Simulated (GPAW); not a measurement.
# The Sn K excitation threshold of SnSe (Fm-3m) under uniform strain

For each volume the threshold was computed as E(hole) − E(ground) plus the lowest empty eigenvalue of the hole cell (GPAW, LDA, 8-atom cell, total energies on 3×3×3 k points, the eigenvalue on 3×3×3, hole spin-paired). The values are raw; only their change is used. The threshold is the spectrum's zero, where absorption may be weak, not the visible edge.

| volume | ln(V/V₀) | threshold (eV) |
| --- | --- | --- |
| V × 0.94 | -0.06188 | 29256.921 |
| V × 0.97 | -0.03046 | ? |
| V × 1 | +0.00000 | 29256.920 |
| V × 1.06 | +0.05827 | 29256.923 |

Question: Fit a straight line in ln(V/V₀), give its slope, and predict the threshold at V × 0.97.

The means of the given rows are x̄ = -0.00120 and Ē = 29256.921 eV. Σ(x − x̄)(E − Ē) = 0.0001177 and Σ(x − x̄)² = 0.00722, so the slope is +0.02 eV, and the line passes the given rows within 0.001 eV. At x = -0.03046 it gives 29256.921 + (+0.02) × (-0.02926) = 29256.921 eV. The run gives 29256.920 eV, a miss of +0.001 eV over a total move of +0.002 eV. The slope is the clamped-ion volume deformation potential of the lowest empty level of the hole cell on this mesh (the hole may pull it below the band edge) against the Sn 1s level, with the hole's relaxation included: the threshold rises by 0.000 eV for 1 % of expansion. The charged cell's image error also scales with the cell's size and isn't taken out.

Wall times in the study that this comes from, which may hold more runs than are used here (GPAW, LDA, SnSe, cutoff 430 eV), all on 2 MPI ranks of Arm Neoverse V1, shared host:

| run | atoms | k-mesh | spectrum's k-mesh | empty bands | core hole | wall time |
| --- | --- | --- | --- | --- | --- | --- |
| SCF | 2 | 7×7×7 | – | – | – | 7 s |
| core-level spectrum | 8 | 3×3×3 | 3×3×3 | 132 | FCH | 57 s |
| core-level spectrum | 8 | 3×3×3 | 3×3×3 | 125 | FCH | 52 s |
| core-level spectrum | 8 | 3×3×3 | 3×3×3 | 129 | FCH | 52 s |
| core-level spectrum | 8 | 3×3×3 | 3×3×3 | 140 | FCH | 59 s |

[Hosts, paths, dates, database ids (printed as entryN), source tags and the programs' standing remarks are cut or masked in the printed files.]

[Lists of maxima count a maximum above −3 eV only where it reaches 4 % of the highest in the window and stands out from its surroundings by 2 % of it (1.5 % where it reaches 55 %); shoulders and weaker maxima are passed over, and of the rest the first, up to two pre-edge ones and the few strongest are named.]
